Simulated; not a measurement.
# Cu_i (void) (+2) in a 54-atom cell of MgO (Fm-3m), part 2 of 2

How does the lattice of MgO (Fm-3m) respond to Cu_i (void) at charge +2, and which states lie at the filling edge? The model is a cell of 54 host atoms with 1 Cu put in.

Plane-wave PAW DFT, r2SCAN; relaxation and single points of a defect supercell at fixed charge in a uniform background.

So far: Starting point; Relaxing the atoms, r2SCAN.

### 3. Single point

Level of this step: plane-wave PAW DFT, r2SCAN; single point of a charged defect supercell on the structure relaxed with r2SCAN; PAW set soft_1.

The relaxed structure is kept and the sampling changed to a 2×2×2 shifted mesh. This run also reports how far each state near the gap is spread, and the spin density at the nuclei.

The sampling is now a 2×2×2 shifted mesh.

qp2_M1.point/input.yaml

```yaml
crystal:
  checkpoint: "../qp2_M1.relax.run"
  host: checkpoint
total_charge: 2
basis:
  ecutwfc: 500
  xc_grid: 2
hamiltonian:
  xc: r2scan
  pseudopotentials: { kind: paw, paw: { folder: soft_1 } }
kpoints:
  mp_grid: { grid: [2, 2, 2], shift: [0.5, 0.5, 0.5] }
magnetization:
  spin_polarized: true
  initial_magnetization: 1
  spin_locking: { lock_magnetization: hard }
scf:
  occupations: { method: fermi_dirac, width: 0.01 }
  max_iter: 80
output:
  forces: true
  eigenvalues: true
  charged_corrections:
    epsilon: 3.24
    static_epsilon: 10.37
    defect_position: [0.25, 0.25, 0.916667]
  eigenstates: { localisation: true }
  populations: true
  efg: {}
checkpoint:
  read: "../qp2_M1.relax.run"
  write: "../qp2_M1.point.run"
  compress: false
  write_wavefunctions: false
  write_every: 100000
```

Run with:

```sh
$ dft run input.yaml --threads 4 --pin off --max-ram 7536MiB --backend cpu --events-out ev --progress --plain --runs-dir out
```

Numbers of over 12 decimals in the logs are rounded to 6 here.

Log:

```text
[...]
crystal.checkpoint: the structure is that of <dir>, a `relax` run, at its step 19: its result, under r2scan at a charge of 2 e; 55 atoms read, 0 with a starting moment; crystal.structure_sha256 for this input is
[...]
Crystal: 55 atoms, lattice volume = 502.776 Å³
Basis set: ecut = 500 eV, 12675 PW (Γ), exchange–correlation on 144×144×144 points (8 copies of the dense FFT grid, shifted against one another)
Bands: 280, of which v1, the nominal top of the filled ones, is band 225 counted from 1 (224 counted from 0)
Symmetry: 1 space group operations
[...]
k-points: 4 of 8 (time reversal used)
[...]
Stability of the state it starts from, as read at its close in the collinear treatment: not read, because the mixer in use, unlike msr1, does not test its closes by its own steps (another_mixer); its run was given moments
Starting moments: Σ|m| = 1 μB on 55 of 55 sites; this step starts from the density that it was given
[...]
SCF iter  11: F=-74098.653845 eV  HF=-74098.653845 eV  |F-HF|=9.74e-9  |Δ(HF+E_count)|=   9.75e-8  Δρ=2.76e-6 (↑1.50e-6 ↓2.76e-6)  dr2=4.89e-8  dr2_τ=1.98e-10  dr2_m=2.30e-9  M=1.000 μB ∫|m|=1.127 μB  ethr=2.23e-11  ⟨swp⟩=3.5  Hψ=6648  notcnv=0
SCF 1 converged in 11 iterations: F = -74098.653845 eV  dr2 = 4.89e-8
[...]
this state was not tested for a lower state beside it, because the mixer in use, unlike msr1, does not test its closes by its own steps (another_mixer; see scf.mixing.algorithm and scf.lower_state_search)
SCF converged after 11 iterations
Magnetization: 1.0000 μB (225.0000 up, 224.0000 down)
Absolute magnetization: 1.1228 μB (∫|ρ↑−ρ↓|, with the PAW one-centre terms)
[...]
Per-site moments (μB) at R_I (Å): [(-8.22765316055113e-5, 0.858532), (0.115364, 0.745416), (-3.6503534014989725e-5, 0.842826), [... 52 left out ...]
Free energy (F): -74098.653845 eV
[...]
Internal energy: -74098.653845 eV  (E = F + TS)
E sigma→0 (E₀):  -74098.653845 eV
Fermi energy:    8.571526 (↑ 10.998891, ↓ 8.571523) eV
[...]
--- Forces (eV/Å), atoms counted from 1 ---
  atom   1  Mg    -0.00602311     0.00666362    -0.02197301
  atom   2  O      0.01840418    -0.05130093     0.03826561
  [... 3 atoms left out ...]
  atom   6  O      0.01910391     0.03501446     0.02004472
  atom   7  Mg     0.03473732    -0.01656992     0.02973823
  [... 4 atoms left out ...]
  atom  12  O     -0.01504386     0.01804325    -0.01292747
  [... 6 atoms left out ...]
  atom  19  Mg    -0.01106074     0.03608679    -0.01498594
  [... 4 atoms left out ...]
  atom  24  O      0.03506443    -0.06069906     0.01870490
  atom  25  Mg     0.01666982    -0.03482358     0.01540963
  [... 3 atoms left out ...]
  atom  29  Mg     0.03087053    -0.02114482     0.03652201
  [... 2 atoms left out ...]
  atom  32  O      0.00107147     0.00601510     0.00047250
  [... 22 atoms left out ...]
  atom  55  Cu    -0.08736535     0.06252133    -0.08879637
  max |Σ_I F_I| component: 1.33e-2 eV/Å
--- PAW observables at the nuclei: V_zz in 10²¹ V/m², potentials from the cell's mean, atoms counted from 1 ---
  [... 2 lines on atoms farther from the defect left out ...]
  atom   2  O  V_zz =    +6.474086   η = 0.4100   by run symmetry: allowed
            electrostatic potential = -623.632113 V   contact ρ = 2154.610741 e/Å³   contact ρ_s (e/Å³): all electrons +0.200798, valence +0.429906
  [... 6 lines on atoms farther from the defect left out ...]
  atom   6  O  V_zz =    +3.767072   η = 0.2059   by run symmetry: allowed
[...]
atom   7  Mg V_zz =    +0.985590   η = 0.2749   by run symmetry: allowed
[...]
atom  12  O  V_zz =    +8.180533   η = 0.0985   by run symmetry: allowed
[...]
atom  19  Mg V_zz =    +1.894103   η = 0.2501   by run symmetry: allowed
[...]
atom  24  O  V_zz =    +6.458346   η = 0.4132   by run symmetry: allowed
[...]
atom  25  Mg V_zz =    +2.790494   η = 0.2312   by run symmetry: allowed
[...]
atom  29  Mg V_zz =    +0.985644   η = 0.2665   by run symmetry: allowed
[...]
atom  32  O  V_zz =    +0.355081   η = 0.2566   by run symmetry: allowed
[...]
atom  55  Cu V_zz =    -6.269026   η = 0.2061   by run symmetry: allowed
[...]
--- Charged-cell corrections in eV (Makov–Payne, q = +2.000 e, ε = 3.240 of the electrons, 10.370 with the ions) ---
[...]
E_corr1          = +3.228629  (monopole, q²α_M/2εL)
  F Makov-Payne    = n/a  (the rows are of the electrons' constant alone; dft place-levels tells what screens the charge)
[...]
--- Band table (eV; the first three rows and the last of 8) ---
[...]
[... further k-points left out ...]
--- Löwdin populations: 55 sites ---
  site symbol       q [e]    m [muB]
     0     Mg      8.4303    -0.0003
     1      O      7.2397     0.1569
  [... 3 atoms left out ...]
     5      O      7.3458     0.0379
     6     Mg      8.4359    -0.0023
  [... 4 atoms left out ...]
    11      O      7.2569     0.1602
  [... 6 atoms left out ...]
    18     Mg      8.4466    -0.0011
  [... 4 atoms left out ...]
    23      O      7.2397     0.1568
    24     Mg      8.4521    -0.0025
  [... 3 atoms left out ...]
    28     Mg      8.4360    -0.0023
  [... 2 atoms left out ...]
    31      O      7.4119     0.0002
  [... 22 atoms left out ...]
    54     Cu     17.9919     0.4303
  spilling = 0.008287 (of n_electrons = 449.000000)
```

Run time: 2.8 min. Hardware: 4 threads of Intel Xeon 6975P-C (Granite Rapids), shared host; peak memory 4.1 GiB.

Reading the cycles: dr2 is the Hartree energy of the density residual (eV), the measure of convergence; HF is the Harris–Foulkes estimate of the energy, which meets the free energy F at convergence.

Under r2SCAN at a 2×2×2 shifted mesh the largest force component on this structure is 0.09 eV/Å.

From eigenstates.tsv, first k-point; energies on the run's zero. The participation number counts the atoms that a state is spread over, of 55; bands count from 0.

```tsv
spin	band	energy (eV)	occupation	participation	largest share on	share
down	218	7.741	1.00	20.2	Cu55	0.11
down	219	7.765	1.00	19.2	O40	0.15
down	220	7.926	1.00	16.6	O34	0.12
down	221	7.993	1.00	22.0	O46	0.10
down	222	8.118	1.00	6.4	Cu55	0.30
down	223	8.316	1.00	10.4	Cu55	0.20
down	224	9.014	0.00	3.9	Cu55	0.46
down	225	13.857	0.00	34.7	Cu55	0.08
down	226	15.510	0.00	27.7	Cu55	0.11
down	227	16.297	0.00	34.3	Cu55	0.08
down	228	16.537	0.00	29.4	O12	0.10
up	219	7.697	1.00	20.4	O54	0.10
up	220	7.827	1.00	23.8	Cu55	0.09
up	221	7.852	1.00	9.4	Cu55	0.21
up	222	7.903	1.00	16.8	O34	0.12
up	223	8.105	1.00	26.0	O54	0.06
up	224	8.240	1.00	13.0	Cu55	0.16
up	225	13.758	0.00	30.2	Cu55	0.10
up	226	15.406	0.00	28.3	Cu55	0.11
up	227	16.242	0.00	33.6	Cu55	0.08
up	228	16.459	0.00	27.1	O12	0.10
up	229	16.716	0.00	42.1	Mg25	0.06
```

Under r2SCAN at the first k-point of a 2×2×2 shifted mesh, the highest filled state is spin down, spread over 10 of 55 atoms, and the lowest empty one, 0.70 eV above it, is spin down, spread over 4 of 55 atoms.

Valence electrons by atom (Löwdin), nearest atoms first, with the excess over far atoms of the same element, which can also hold differences between inequivalent host sites (the log counts sites from 0):

```tsv
atom	distance from the centre (Å)	electrons	excess
Cu55	0.33	17.992	-
O6	1.79	7.346	-0.070
O12	1.82	7.257	-0.159
O2	1.94	7.240	-0.176
O24	1.95	7.240	-0.176
Mg7	2.09	8.436	0.006
Mg29	2.09	8.436	0.006
Mg19	2.22	8.447	0.017
```

The largest moments in the atoms' spheres: Cu55 0.47, O12 0.12, O24 0.12, O2 0.12, O6 0.03, O54 0.02 μB.

Isotropic hyperfine couplings from the contact spin densities (Fermi contact term with core polarisation, no dipolar part), the largest:

```tsv
atom	isotope	distance from the centre (Å)	contact spin density (e/Å³)	A (MHz)
Cu55	63Cu	0.33	-0.452	-79.5
O12	17O	1.82	0.268	-24.1
O2	17O	1.94	0.201	-18.0
O24	17O	1.95	0.200	-18.0
O6	17O	1.79	0.0463	-4.2
O54	17O	4.57	0.0414	-3.7
O16	17O	4.57	0.0414	-3.7
Mg25	25Mg	2.38	-0.0698	2.8
Mg7	25Mg	2.09	-0.0425	1.7
Mg29	25Mg	2.09	-0.0424	1.7
```

From the caveats of place-levels on the r2SCAN run of this state at a 2×2×2 shifted mesh, each cut to its opening words:

- charge +2 (1 μB): it parts from the run at its places by a charge that spreads by about 1.4 Å along one vector (1.3 Å or more is wide), by its potential at epsilon 3.24, taken [...]
- charge +2 (1 μB): its alignment with the host at atomic sites is doubtful: the mean over the far sites moves by -0.0889 eV from their farther parts to their nearer, more than [...]
- charge +2 (1 μB): its displacements don't fall off away from the defect: farther atoms stand 0.015 Å off the host's places
- charge +2 (1 μB): flagged: stability check not made

### 4. Outcome

```
charge                                                                 : +2
total moment                                                           : 1.00 μB, locked in the input
energy gained in the first finished relaxation of this state as set up : 8.51 eV, from the start as set up
largest displacement from the places given at the start                : 0.56 Å
neighbours of Cu55                                                     : O 1.81, O 1.81, O 1.91, O 2.07, Mg 2.11, Mg 2.19 Å
correction by place-levels, image charge and alignment (r2SCAN)        : 1.97 eV
highest filled state at the first k-point                              : spin down, spread over 10 of 55 atoms
lowest empty state at the first k-point                                : 0.70 eV above it, spin down, spread over 4 of 55 atoms
largest moment in an atom's sphere                                     : 0.47 μB on Cu55
largest contact hyperfine coupling                                     : -79 MHz (63Cu, Cu55)
```

**Reading.** At charge +2 the cell relaxes by 8.51 eV from its start (a figure that depends in part on that start) in its first finished relaxation; after the last one (r2SCAN) atoms stand up to 0.56 Å from the places given at the start; at the first k-point the highest filled state is spread over 10 of 55 atoms and the lowest empty one lies 0.70 eV above it. place-levels (r2SCAN) holds charge +2 at 1 μB, and puts (+2/+1) at 0.17 eV above the valence top, with a gap of 5.68 eV. The energy fell by 8.509 eV from the randomly displaced start; against the sites as typed, Mg25 ends farthest off, by 0.56 Å, once the mean shift is taken out. Against a neutral run at the same places, place-levels reads the difference in charge as wide (1.43 Å where it is widest against the cell, wide from 1.26 Å); the carrier so read can be that of either run. Keep in mind: the images are only 8.9 Å apart; r2SCAN makes the gap too small and tends to spread out bound carriers.

[Logs are printed without paths, hosts, clocks, repeated set-up lines and the standing remarks that a program may print on its own settings, such as how far it seeks lower states.]

[Hosts, paths, dates, database ids (printed as entryN), source tags and the programs' standing remarks are cut or masked in the printed files.]

[A defect's name tells the site on which it was built; relaxed atoms can leave that site.]

[For some hosts the program warned that the k-mesh of the response run may be too coarse for force constants and the static dielectric constant; such warnings are not shown here.]
